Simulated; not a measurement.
# Collinear magnetic orders of hypothetical GdOsC2, part 2 of 2

Does hypothetical GdOsC2 prefer parallel or opposed moments?

Plane-wave spin-polarised DFT; first run at PBE with U = 6 eV on Gd f; each input names its own settings.

So far: The structure; A first, coarse relaxation; Relaxation.

In doubt: couplings from runs with rigid moments are approximate, which bears on exchange couplings and what follows from them.

**4. Start 1: ferro +**

Level of this step: PBE with U = 6 eV on Gd f; plane-wave spin-polarised DFT, collinear, default PAW files, self-consistent single point.

The first start has every moment pointing the same way.

The input, input.yaml:

```yaml
crystal:
  lattice:
    - [3.88221639, 0.0, 0.0]
    - [0.0, 2.38286855, 3.08640608]
    - [0.0, -2.38286855, 3.08640608]
  atoms:
    - { symbol: Gd, position: [0.0, 0.99410808, 0.99410808], spin: 7.0 }
    - { symbol: Os, position: [0.5, 0.38258505, 0.38258505] }
    - { symbol: C, position: [0.5, 0.55551472, 0.85278967] }
    - { symbol: C, position: [0.5, 0.85278967, 0.55551472] }
magnetization:
  spin_polarized: true
kpoints:
  mp_grid: { grid: [10, 10, 10] }
hamiltonian:
  xc: pbe
  hubbard: { sites: [{ species: Gd, l: f, u_eff: 6.0 }] }
scf:
  occupations: { method: fermi_dirac, width: 0.15 }
checkpoint:
  write: ground.run
  compress: false
  write_wavefunctions: false
  write_every: 100000
output:
  write_density: true
  write_potential: true
  elf: true
  volumetric_format: npy
```

Command:

```bash
dft run input.yaml --threads 2 --pin off --max-ram 5120MiB --backend cpu --events-out ev --progress --plain --runs-dir out
```

Numbers of over 12 decimals in the logs are rounded to 6 here.

The program printed:

```text
[...]
Crystal: 4 atoms, lattice volume = 57.104 Å³
Basis set: ecut = 420 eV, 1137 PW (Γ)
Bands: 30, of which v1, the nominal top of the filled ones, is band 21 counted from 1 (20 counted from 0)
Symmetry: 4 space group operations
[...]
k-points: 186 of 1000 (time reversal used)
[...]
Starting moments: Σ|m| = 7 μB on 1 of 4 sites
[...]
SCF iter   1: F=—  HF=-21219.431488 eV  |F-HF|=—  |Δ(HF+E_count)|=         —  Δρ=5.29e-2 (↑5.29e-2 ↓5.03e-2)  dr2=7.61e0  dr2_m=2.18e-1  M=6.960 μB ∫|m|=7.078 μB  β_m=0.30  ethr=3.10e-3  ⟨swp⟩=5.5  Hψ=40445  notcnv=0
[...]
SCF iter  11: F=-21218.695495 eV  HF=-21218.695495 eV  |F-HF|=6.66e-9  |Δ(HF+E_count)|=   9.29e-9  Δρ=1.84e-6 (↑1.84e-6 ↓1.81e-6)  dr2=1.57e-8  dr2_m=1.67e-11  M=7.074 μB ∫|m|=7.228 μB  ethr=2.38e-10  ⟨swp⟩=1.7  Hψ=31817  notcnv=0
SCF 1 converged in 11 iterations: F = -21218.695495 eV  dr2 = 1.57e-8
[...]
the search or the solves at the SCF's close seem to have found levels that the self-consistency loop had missed (the run counts 3). By its estimate they hold under 1e-12 electrons; where the run keeps them, the occupations were computed again with them
SCF converged after 11 iterations
Magnetization: 7.0739 μB (24.5369 up, 17.4631 down)
Absolute magnetization: 7.2285 μB (∫|ρ↑−ρ↓|, with the PAW one-centre terms)
[...]
Per-site moments (μB) at R_I (Å): [(6.999195, 1.127659), (-0.025234, 0.826762), (-0.00907079, 0.584403), (-0.00907079, 0.584403)]
Free energy (F): -21218.695495 eV
[...]
Internal energy: -21218.560840 eV  (E = F + TS)
E sigma→0 (E₀):  -21218.628168 eV
Entropy (-TS):   -0.134655 eV (-33.664 meV/atom)
Fermi energy:    16.107918 eV
[...]
--- Band table (eV; the first three rows and the last of 372) ---
  k-point 0 ↑: bands = [... 17 lower, 9.1303, 10.4844, 11.9849, 12.1561, 13.8068, 14.5967, 14.7960, 16.7931, ... 5 higher]
  k-point 1 ↑: bands = [... 17 lower, 9.0829, 10.6463, 11.8536, 12.2442, 13.8590, 14.4995, 14.5167, 16.6079, ... 5 higher]
  k-point 2 ↑: bands = [... 17 lower, 9.0847, 10.9199, 11.5383, 12.4743, 13.8373, 14.0078, 14.3534, 16.2470, ... 5 higher]
  k-point 185 ↓: bands = [... 17 lower, 15.6114, 16.1940, 18.8434, 18.9783, 19.1642, 19.1747, 19.2147, 19.2475, ... 5 higher]
Occupation matrices written to <dir>
```

It took 44 s on 2 threads of Arm Neoverse V2, shared host; peak memory 0.94 GiB; 86 s of CPU time.

Reading the cycles: dr2 is the Hartree energy of the density residual (eV), the measure of convergence; HF is the Harris–Foulkes estimate of the energy, which meets the free energy F at convergence.

Site moment by atom:

```
atom  site moment (μB)
 Gd1              7.00
 Os2             -0.03
  C3             -0.01
  C4             -0.01
```

The run ends ferromagnetic, with moments up to 7.00 μB.

Spin density in the bc plane of the conventional cell at fractional x = 0.500, with atoms of Os and C within 0.2 Å of it.

Values in units of 1e-2 e/Å³, 18 rows by 14 columns, each cell a mean:
```
 0.3  0.2  0.1  0.0 -0.1 -0.2 -0.3 -0.3 -0.2 -0.1  0.0  0.1  0.2  0.3
 0.2  0.1  0.0  0.0 -0.1 -0.4 -0.8 -0.9 -0.6 -0.2  0.0  0.0  0.1  0.1
-0.1 -0.2 -0.2 -0.2  0.0 -0.2 -0.7 -0.8 -0.4  0.0 -0.1 -0.2 -0.2 -0.1
-0.3 -0.6 -0.8 -0.4  0.0  0.1 -0.3 -0.5  0.0  0.1 -0.2 -0.6 -0.8 -0.4
-0.2 -0.7 -1.1 -0.6 -0.2  0.1  0.1  0.1  0.1  0.0 -0.4 -0.9 -1.0 -0.3
 0.2 -0.2 -1.3 -1.0 -0.4  0.0  0.2  0.2  0.1 -0.2 -0.7 -1.3 -0.8  0.2
 0.2 -0.3 -1.1 -0.9 -0.3  0.0  0.2  0.2  0.1 -0.1 -0.6 -1.1 -0.7  0.0
 0.1 -0.2 -0.5 -0.4 -0.1  0.1  0.2  0.3  0.2  0.0 -0.3 -0.5 -0.3  0.0
 0.1  0.0 -0.1 -0.1  0.0  0.2  0.3  0.3  0.2  0.1 -0.1 -0.1 -0.1  0.1
-0.3 -0.2 -0.1  0.0  0.1  0.2  0.3  0.3  0.2  0.1  0.0 -0.1 -0.2 -0.3
-0.9 -0.6 -0.2  0.0  0.0  0.1  0.1  0.2  0.1  0.0  0.0 -0.1 -0.4 -0.8
-0.8 -0.4  0.0 -0.1 -0.2 -0.2 -0.1 -0.1 -0.2 -0.2 -0.2  0.0 -0.2 -0.7
-0.5  0.0  0.1 -0.2 -0.6 -0.8 -0.4 -0.3 -0.6 -0.8 -0.4  0.0  0.1 -0.3
 0.1  0.1  0.0 -0.4 -0.9 -1.0 -0.3 -0.2 -0.7 -1.1 -0.6 -0.2  0.1  0.1
 0.2  0.1 -0.2 -0.7 -1.3 -0.8  0.2  0.2 -0.2 -1.3 -1.0 -0.4  0.0  0.2
 0.2  0.1 -0.1 -0.6 -1.1 -0.7  0.0  0.2 -0.3 -1.1 -0.9 -0.3  0.0  0.2
 0.3  0.2  0.0 -0.3 -0.5 -0.3  0.0  0.1 -0.2 -0.5 -0.4 -0.1  0.1  0.2
 0.3  0.2  0.1 -0.1 -0.1 -0.1  0.1  0.1  0.0 -0.1 -0.1  0.0  0.2  0.3
```
Columns run along b (4.8 Å), rows up along c (6.2 Å), edges of the conventional cell, whose origin can differ from the input's. Atoms in or near the plane, at fractional coordinates: Os at (0.00, 0.38), Os at (0.50, 0.88), C at (0.35, 0.20), C at (0.85, 0.70), C at (0.65, 0.20), C at (0.15, 0.70).

Valence density in the bc plane of the conventional cell at fractional x = 0.500, with atoms of Os and C within 0.2 Å of it. It is the smooth field of the valence electrons, not physical close to the nuclei.

Ten even steps from '_' (0.1 e/Å³) to '@' (7.9 e/Å³), each cell a mean:
```
__________::**##==..________
________..++@@@@##::________
________..++@@@@##::________
..........::++**--..........
::::::::..__......__..::::::
::::::..____________..::::::
........______________......
__..____________________..__
::..____________________....
##==..__________________::**
@@##::________________..++@@
@@##::________________..++@@
**--....................::++
....__..::::::::::::::..__..
______..::::::::::::..______
________..............______
__________..____..__________
__________....::..__________
```
Columns run along b (4.8 Å), rows up along c (6.2 Å), edges of the conventional cell, whose origin can differ from the input's. Atoms in or near the plane, at fractional coordinates: Os at (0.00, 0.38), Os at (0.50, 0.88), C at (0.35, 0.20), C at (0.85, 0.70), C at (0.65, 0.20), C at (0.15, 0.70).

ELF in the bc plane of the conventional cell at fractional x = 0.500, with atoms of Os and C within 0.2 Å of it. It is the smooth field of the valence electrons, not physical close to the nuclei.

Ten even steps from '0' (0.05) to '9' (0.84), each cell a mean:
```
00222577632210
12433764752432
56764665754775
87785467547878
95277334258528
94178422368427
77788422369867
35886310257874
43343100024434
76322100022257
47524321243376
57547755676466
75478788778546
42585289527733
23684279417842
23698677778842
02578743588631
00244344334310
```
Columns run along b (4.8 Å), rows up along c (6.2 Å), edges of the conventional cell, whose origin can differ from the input's. Atoms in or near the plane, at fractional coordinates: Os at (0.00, 0.38), Os at (0.50, 0.88), C at (0.35, 0.20), C at (0.85, 0.70), C at (0.65, 0.20), C at (0.15, 0.70).

**5. Run 2 (antiferro q=(1/2,1/2,1/2) +−)**

Wavevectors q are in fractions of the reciprocal vectors of the first cell as typed.

Opposed moments come next; the k mesh has the same density, so that energies compare.

This order needs a doubled cell of 8 atoms.

input.yaml, the sections that differ from step 4:

```yaml
crystal:
  lattice:
    - [7.76443278, 0.0, 0.0]
    - [3.88221639, 2.38286855, 3.08640608]
    - [3.88221639, -2.38286855, 3.08640608]
  atoms:
    - { symbol: Gd, position: [0.00589192, 0.99410808, 0.99410808], spin: 7.0 }
    - { symbol: Gd, position: [0.50589192, 0.99410808, 0.99410808], spin: -7.0 }
    - { symbol: Os, position: [0.86741495, 0.38258505, 0.38258505] }
    - { symbol: Os, position: [0.36741495, 0.38258505, 0.38258505] }
    - { symbol: C, position: [0.545847805, 0.55551472, 0.85278967] }
    - { symbol: C, position: [0.045847805, 0.55551472, 0.85278967] }
    - { symbol: C, position: [0.545847805, 0.85278967, 0.55551472] }
    - { symbol: C, position: [0.045847805, 0.85278967, 0.55551472] }
kpoints:
  mp_grid: { grid: [5, 10, 10] }
# magnetization, hamiltonian, scf, checkpoint: as in step 4
# output: removed
```

The program printed:

```text
[...]
band count auto-derived: 60 (N_el = 84.0; filled up to band 42; 59 by the electrons, moments and atoms)
[...]
Crystal: 8 atoms, lattice volume = 114.207 Å³
Basis set: ecut = 420 eV, 2217 PW (Γ)
Bands: 60, of which v1, the nominal top of the filled ones, is band 42 counted from 1 (41 counted from 0)
Symmetry: 4 space group operations
[...]
k-points: 93 of 500 (time reversal used)
[...]
Starting moments: Σ|m| = 14 μB on 2 of 8 sites
Starting magnetic order: antiferromagnet; a translation exchanges its spin sublattices: spin-degenerate at every k-point
[...]
SCF iter   1: F=—  HF=-42438.883672 eV  |F-HF|=—  |Δ(HF+E_count)|=         —  Δρ=5.16e-2 (↑5.16e-2 ↓5.16e-2)  dr2=1.52e1  dr2_m=4.32e-1  M=0.000 μB ∫|m|=14.099 μB  β_m=0.30  ethr=3.10e-3  ⟨swp⟩=5.9  Hψ=19444  notcnv=0
[...]
SCF iter  11: F=-42437.391126 eV  HF=-42437.391126 eV  |F-HF|=8.37e-9  |Δ(HF+E_count)|=   1.87e-8  Δρ=1.66e-6 (↑1.66e-6 ↓1.66e-6)  dr2=2.60e-8  dr2_m=1.24e-11  M=0.000 μB ∫|m|=14.357 μB  ethr=1.19e-10  ⟨swp⟩=1.7  Hψ=15981  notcnv=0
SCF 1 converged in 11 iterations: F = -42437.391126 eV  dr2 = 2.60e-8
[...]
SCF converged after 11 iterations
Magnetization: 0.0000 μB (42.0000 up, 42.0000 down)
Absolute magnetization: 14.3587 μB (∫|ρ↑−ρ↓|, with the PAW one-centre terms)
[...]
Per-site moments (μB) at R_I (Å): [(6.997704, 1.127659), (-6.997704, 1.127659), (-1.4190957385365322e-16, 0.826762), (1.709055099549425e-16, 0.826762), (8.168942649105898e-18, 0.584403), (6.629953425161684e-17, 0.584403), (3.177107180209767e-16, 0.584403), (-3.3617266776470564e-16, 0.584403)]
Free energy (F): -42437.391126 eV
[...]
Internal energy: -42437.121564 eV  (E = F + TS)
E sigma→0 (E₀):  -42437.256345 eV
Entropy (-TS):   -0.269562 eV (-33.695 meV/atom)
Fermi energy:    16.109875 eV
[...]
Occupation matrices written to <dir>
```

The job ended after 46 s (2 threads; peak memory 1.2 GiB).

Site moment by atom:

```
atom  site moment (μB)
 Gd1              7.00
 Gd2             -7.00
 Os3              0.00
 Os4              0.00
  C5              0.00
  C6              0.00
  C7              0.00
  C8              0.00
```

The run ends antiferromagnetic, with moments up to 7.00 μB.

**6. Run 3 (antiferro q=(1/2,0,0) +−)**

The density is converged from the given moments; the state reached depends on that start.

This order needs a doubled cell of 8 atoms.

This run holds the same structure in another cell (b 5.502 → 3.899 Å, c 5.502 → 3.899 Å, α 51.3 → 75.3°, β 45.1 → 90.0°, γ 45.1 → 90.0°).

input.yaml, the sections that differ from step 5:

```yaml
crystal:
  lattice:
    - [7.76443278, 0.0, 0.0]
    - [0.0, 2.38286855, 3.08640608]
    - [0.0, -2.38286855, 3.08640608]
  atoms:
    - { symbol: Gd, position: [0.0, 0.99410808, 0.99410808], spin: 7.0 }
    - { symbol: Gd, position: [0.5, 0.99410808, 0.99410808], spin: -7.0 }
    - { symbol: Os, position: [0.25, 0.38258505, 0.38258505] }
    - { symbol: Os, position: [0.75, 0.38258505, 0.38258505] }
    - { symbol: C, position: [0.25, 0.55551472, 0.85278967] }
    - { symbol: C, position: [0.75, 0.55551472, 0.85278967] }
    - { symbol: C, position: [0.25, 0.85278967, 0.55551472] }
    - { symbol: C, position: [0.75, 0.85278967, 0.55551472] }
# magnetization, kpoints, hamiltonian, scf, checkpoint: as in step 5
```

The program printed:

```text
[...]
Crystal: 8 atoms, lattice volume = 114.207 Å³
Basis set: ecut = 420 eV, 2233 PW (Γ)
Bands: 60, of which v1, the nominal top of the filled ones, is band 42 counted from 1 (41 counted from 0)
Symmetry: 4 space group operations
[...]
k-points: 93 of 500 (time reversal used)
[...]
Starting moments: Σ|m| = 14 μB on 2 of 8 sites
[...]
Free energy (F): -42437.387430 eV
[...]
Internal energy: -42437.116657 eV  (E = F + TS)
E sigma→0 (E₀):  -42437.252043 eV
Entropy (-TS):   -0.270773 eV (-33.847 meV/atom)
Fermi energy:    16.109184 eV
[...]
Occupation matrices written to <dir>
[key lines of the parts left out:]
SCF converged after 11 iterations
Magnetization: 0.0000 μB (42.0000 up, 42.0000 down)
```

The job ended after 52 s (2 threads; peak memory 1.2 GiB).

Site moment by atom:

```
atom  site moment (μB)
 Gd1              6.99
 Gd2             -6.99
 Os3              0.00
 Os4              0.00
  C5              0.00
  C6              0.00
  C7              0.00
  C8              0.00
```

The run ends antiferromagnetic, with moments up to 6.99 μB, 0.445 meV an atom above the first run in free energy.

**7. Run 4 (antiferro q=(0,0,1/2) +−)**

A self-consistent run from these starting moments shows which magnetic state they lead to.

This order needs a doubled cell of 8 atoms.

This run holds the same structure in another cell (a 7.764 → 3.882 Å, c 3.899 → 7.798 Å).

input.yaml, the sections that differ from step 6:

```yaml
crystal:
  lattice:
    - [3.88221639, 0.0, 0.0]
    - [0.0, 2.38286855, 3.08640608]
    - [0.0, -4.7657371, 6.17281216]
  atoms:
    - { symbol: Gd, position: [0.0, 0.99410808, 0.49705404], spin: 7.0 }
    - { symbol: Gd, position: [0.0, 0.99410808, 0.99705404], spin: -7.0 }
    - { symbol: Os, position: [0.5, 0.38258505, 0.191292525] }
    - { symbol: Os, position: [0.5, 0.38258505, 0.691292525] }
    - { symbol: C, position: [0.5, 0.55551472, 0.426394835] }
    - { symbol: C, position: [0.5, 0.55551472, 0.926394835] }
    - { symbol: C, position: [0.5, 0.85278967, 0.27775736] }
    - { symbol: C, position: [0.5, 0.85278967, 0.77775736] }
kpoints:
  mp_grid: { grid: [10, 10, 5] }
# magnetization, hamiltonian, scf, checkpoint: as in step 6
```

The program printed:

```text
[...]
Crystal: 8 atoms, lattice volume = 114.207 Å³
Basis set: ecut = 420 eV, 2265 PW (Γ)
Bands: 60, of which v1, the nominal top of the filled ones, is band 42 counted from 1 (41 counted from 0)
Symmetry: 2 space group operations
[...]
k-points: 156 of 500 (time reversal used)
[...]
Starting moments: Σ|m| = 14 μB on 2 of 8 sites
[...]
Per-site moments (μB) at R_I (Å): [(6.996569, 1.127659), (-6.996569, 1.127659), (0.023434, 0.826762), (-0.023434, 0.826762), (-0.011147, 0.584403), (0.011147, 0.584403), (0.00105151, 0.584403), (-0.00105151, 0.584403)]
Free energy (F): -42437.389179 eV
[...]
Internal energy: -42437.119491 eV  (E = F + TS)
E sigma→0 (E₀):  -42437.254335 eV
Entropy (-TS):   -0.269688 eV (-33.711 meV/atom)
Fermi energy:    16.109641 eV
[...]
Occupation matrices written to <dir>
[key lines of the parts left out:]
SCF converged after 11 iterations
Magnetization: 0.0000 μB (42.0000 up, 42.0000 down)
```

Elapsed: 81 s, on 2 threads; peak memory 1.7 GiB.

The run ends antiferromagnetic, with moments up to 7.00 μB, 0.226 meV an atom above the first run in free energy.

**8. Energies of the orders**

Lowest of the starts tried; no proof of the ground state. Ranking, by row:

```
                 typed order        final state  order kept  energy over the lowest (meV an atom)  energy (meV a magnetic atom)  largest moment (μB)  net moment (μB a cell)  atoms
antiferro q=(1/2,1/2,1/2) +-  antiferromagnetic         yes                                     0                             0                6.998                       0      8
                     ferro +      ferromagnetic         yes                                 0.017                         0.068                6.999                   7.074      4
    antiferro q=(0,0,1/2) +-  antiferromagnetic         yes                                 0.243                         0.974                6.997                       0      8
    antiferro q=(1/2,0,0) +-  antiferromagnetic         yes                                 0.462                         1.848                6.993                       0      8
```

**9. Check by the couplings**

Couplings from a run on the lowest state (rigid moments), for some of the shells:

```
 pair  distance (Å)  mean J (meV)  range within the shell (meV)
Gd–Gd          3.88        -0.178                             0
Gd–Gd          3.90        -0.107                             0
Gd–Gd          4.77        0.0428                             0
Gd–Gd          5.50        0.0798                             0
Gd–Gd          6.15         0.156                             0
Gd–Gd          6.17        -0.158                             0
Gd–Gd          7.29       -0.0597                             0
Gd–Gd          7.76        0.0226                             0
Gd–Gd          7.79        0.0249                             0
Gd–Gd          9.53        0.0183                             0
```

With E = −Σ J e·e over ordered pairs, summed pair by pair out to 11.65 Å, the orders cost (meV a magnetic atom):

```
                 typed order  self-consistent  from the couplings
antiferro q=(1/2,1/2,1/2) +-              0.0                 0.0
                     ferro +              0.1                 0.6
    antiferro q=(0,0,1/2) +-              1.0                 1.2
    antiferro q=(1/2,0,0) +-              1.8                 1.9
```

**10. What came out**

- lowest state found: antiferromagnetic (typed antiferro q=(1/2,1/2,1/2) +−)
- largest site moment in that state: 7.00 μB
- net moment a cell in that state: 0 μB
- next state: ferromagnetic, 0.0683 meV a magnetic atom higher

**Reading.** Of the runs that finished, the antiferromagnetic state from the start «antiferro q=(1/2,1/2,1/2) +−» lies lowest, with moments up to 7.00 μB, 0.068 meV a magnetic atom below the next, a ferromagnetic state. The two lowest states lie so close that the mesh, the functional or spin–orbit coupling could swap them. The moments on Gd change by no more than 1 % between the orders, so they keep their size. A coupling run on the lowest state with moments reads a negative rotation (-0.71 meV a cell at q = (0.00, 0.17, -0.17) of its cell, a point of a coarse mesh), so another order, collinear or not, may lie lower; for orders in the ranking the self-consistent energies outweigh this reading. The couplings rank the orders as the self-consistent runs do; the largest miss is 0.547 meV, on an order at 0.0683 meV. These are free energies at a smearing of 0.15 eV. Over both relaxations the volume changed by +8.6 %. The shortest Gd–Gd distance went from 3.75 to 3.88 Å.

What this leaves open: Only free energies at a smearing of 0.15 eV are compared; with states at the Fermi level the differences shift at zero width. Only the starts of this study were tried; further patterns, canted and longer-period orders are not in the ranking. The 4f shell is half filled, so it carries no orbital moment to first order.

[Logs and program files are shortened in this print: banners, set-up blocks, solver, clock and traceback lines can be left out without a mark of their own.]

[Logs are printed without paths, hosts, clocks, repeated set-up lines and the standing remarks that a program may print on its own settings, such as how far it seeks lower states.]

[Hosts, paths, dates, database ids (printed as entryN), source tags and the programs' standing remarks are cut or masked in the printed files.]

[Where a cell is said to come from a database of computed structures, the database is the Materials Project.]
